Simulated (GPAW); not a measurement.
Computed results, one entry a study.

PbS (Galena): one start, several treatments of the self-energy. It takes space group Fm-3m (No. 225, cubic). Conventional cell: a = 5.931 Å, b = 5.931 Å, c = 5.931 Å, α = 90.00°, β = 90.00°, γ = 90.00°. Pb has 6 S at 2.97 Å nearest. Nearest to S lie 6 Pb at 2.97 Å. Farther neighbours and most contacts between anions are not listed. The calculation used DFT, PBE, plane waves, PAW (and 1 further level or step) in GPAW 26.7.0, with cutoff 450 eV, GPAW PAW setups 1.2.1 data release, 6×6×6 k-mesh, nbands 284 in one of its runs. The G0W0, Godby-Needs plasmon pole is 0.465 eV and the G0W0 with rALDA vertex is 0.475 eV. The known limits are not at the basis limit; model gap, bands may invert with spin-orbit coupling; no spin-orbit coupling. It took 3 runs, 29 min in all on 4 MPI ranks of Arm Neoverse V1, shared host (the runs of this entry). G0W0 with rALDA vertex: +0.010 eV against G0W0, Godby-Needs plasmon pole, at other bands or cutoff, so not like for like. With the rALDA kernel as a vertex the gap is 0.42 eV (in the polarisability), 0.56 eV (in the self-energy) and 0.53 eV (in both), against 0.46 eV without. The database entry behind the starting cell differs from later determinations by our own check (about 0.1 % short). The cell and positions come from the Crystallography Open Database and are kept as given unless a step says otherwise. Limits: no spin-orbit coupling. Bands and cutoff are finite, so the gap is not at the basis limit. The miss can reach some tenths of an eV and take either sign; the mesh is an error of its own. With atoms this heavy and so narrow a gap, spin-orbit coupling can invert the bands. These scalar-relativistic gaps are then model values, not to be set against experiment, and a spin-orbit change taken from DFT can't simply be added.

[Runs of the session that timed out or met a known fault of the program may be left out.]

[Hosts, paths, dates, database ids (printed as entryN), source tags and the programs' standing remarks are cut or masked in the printed files.]
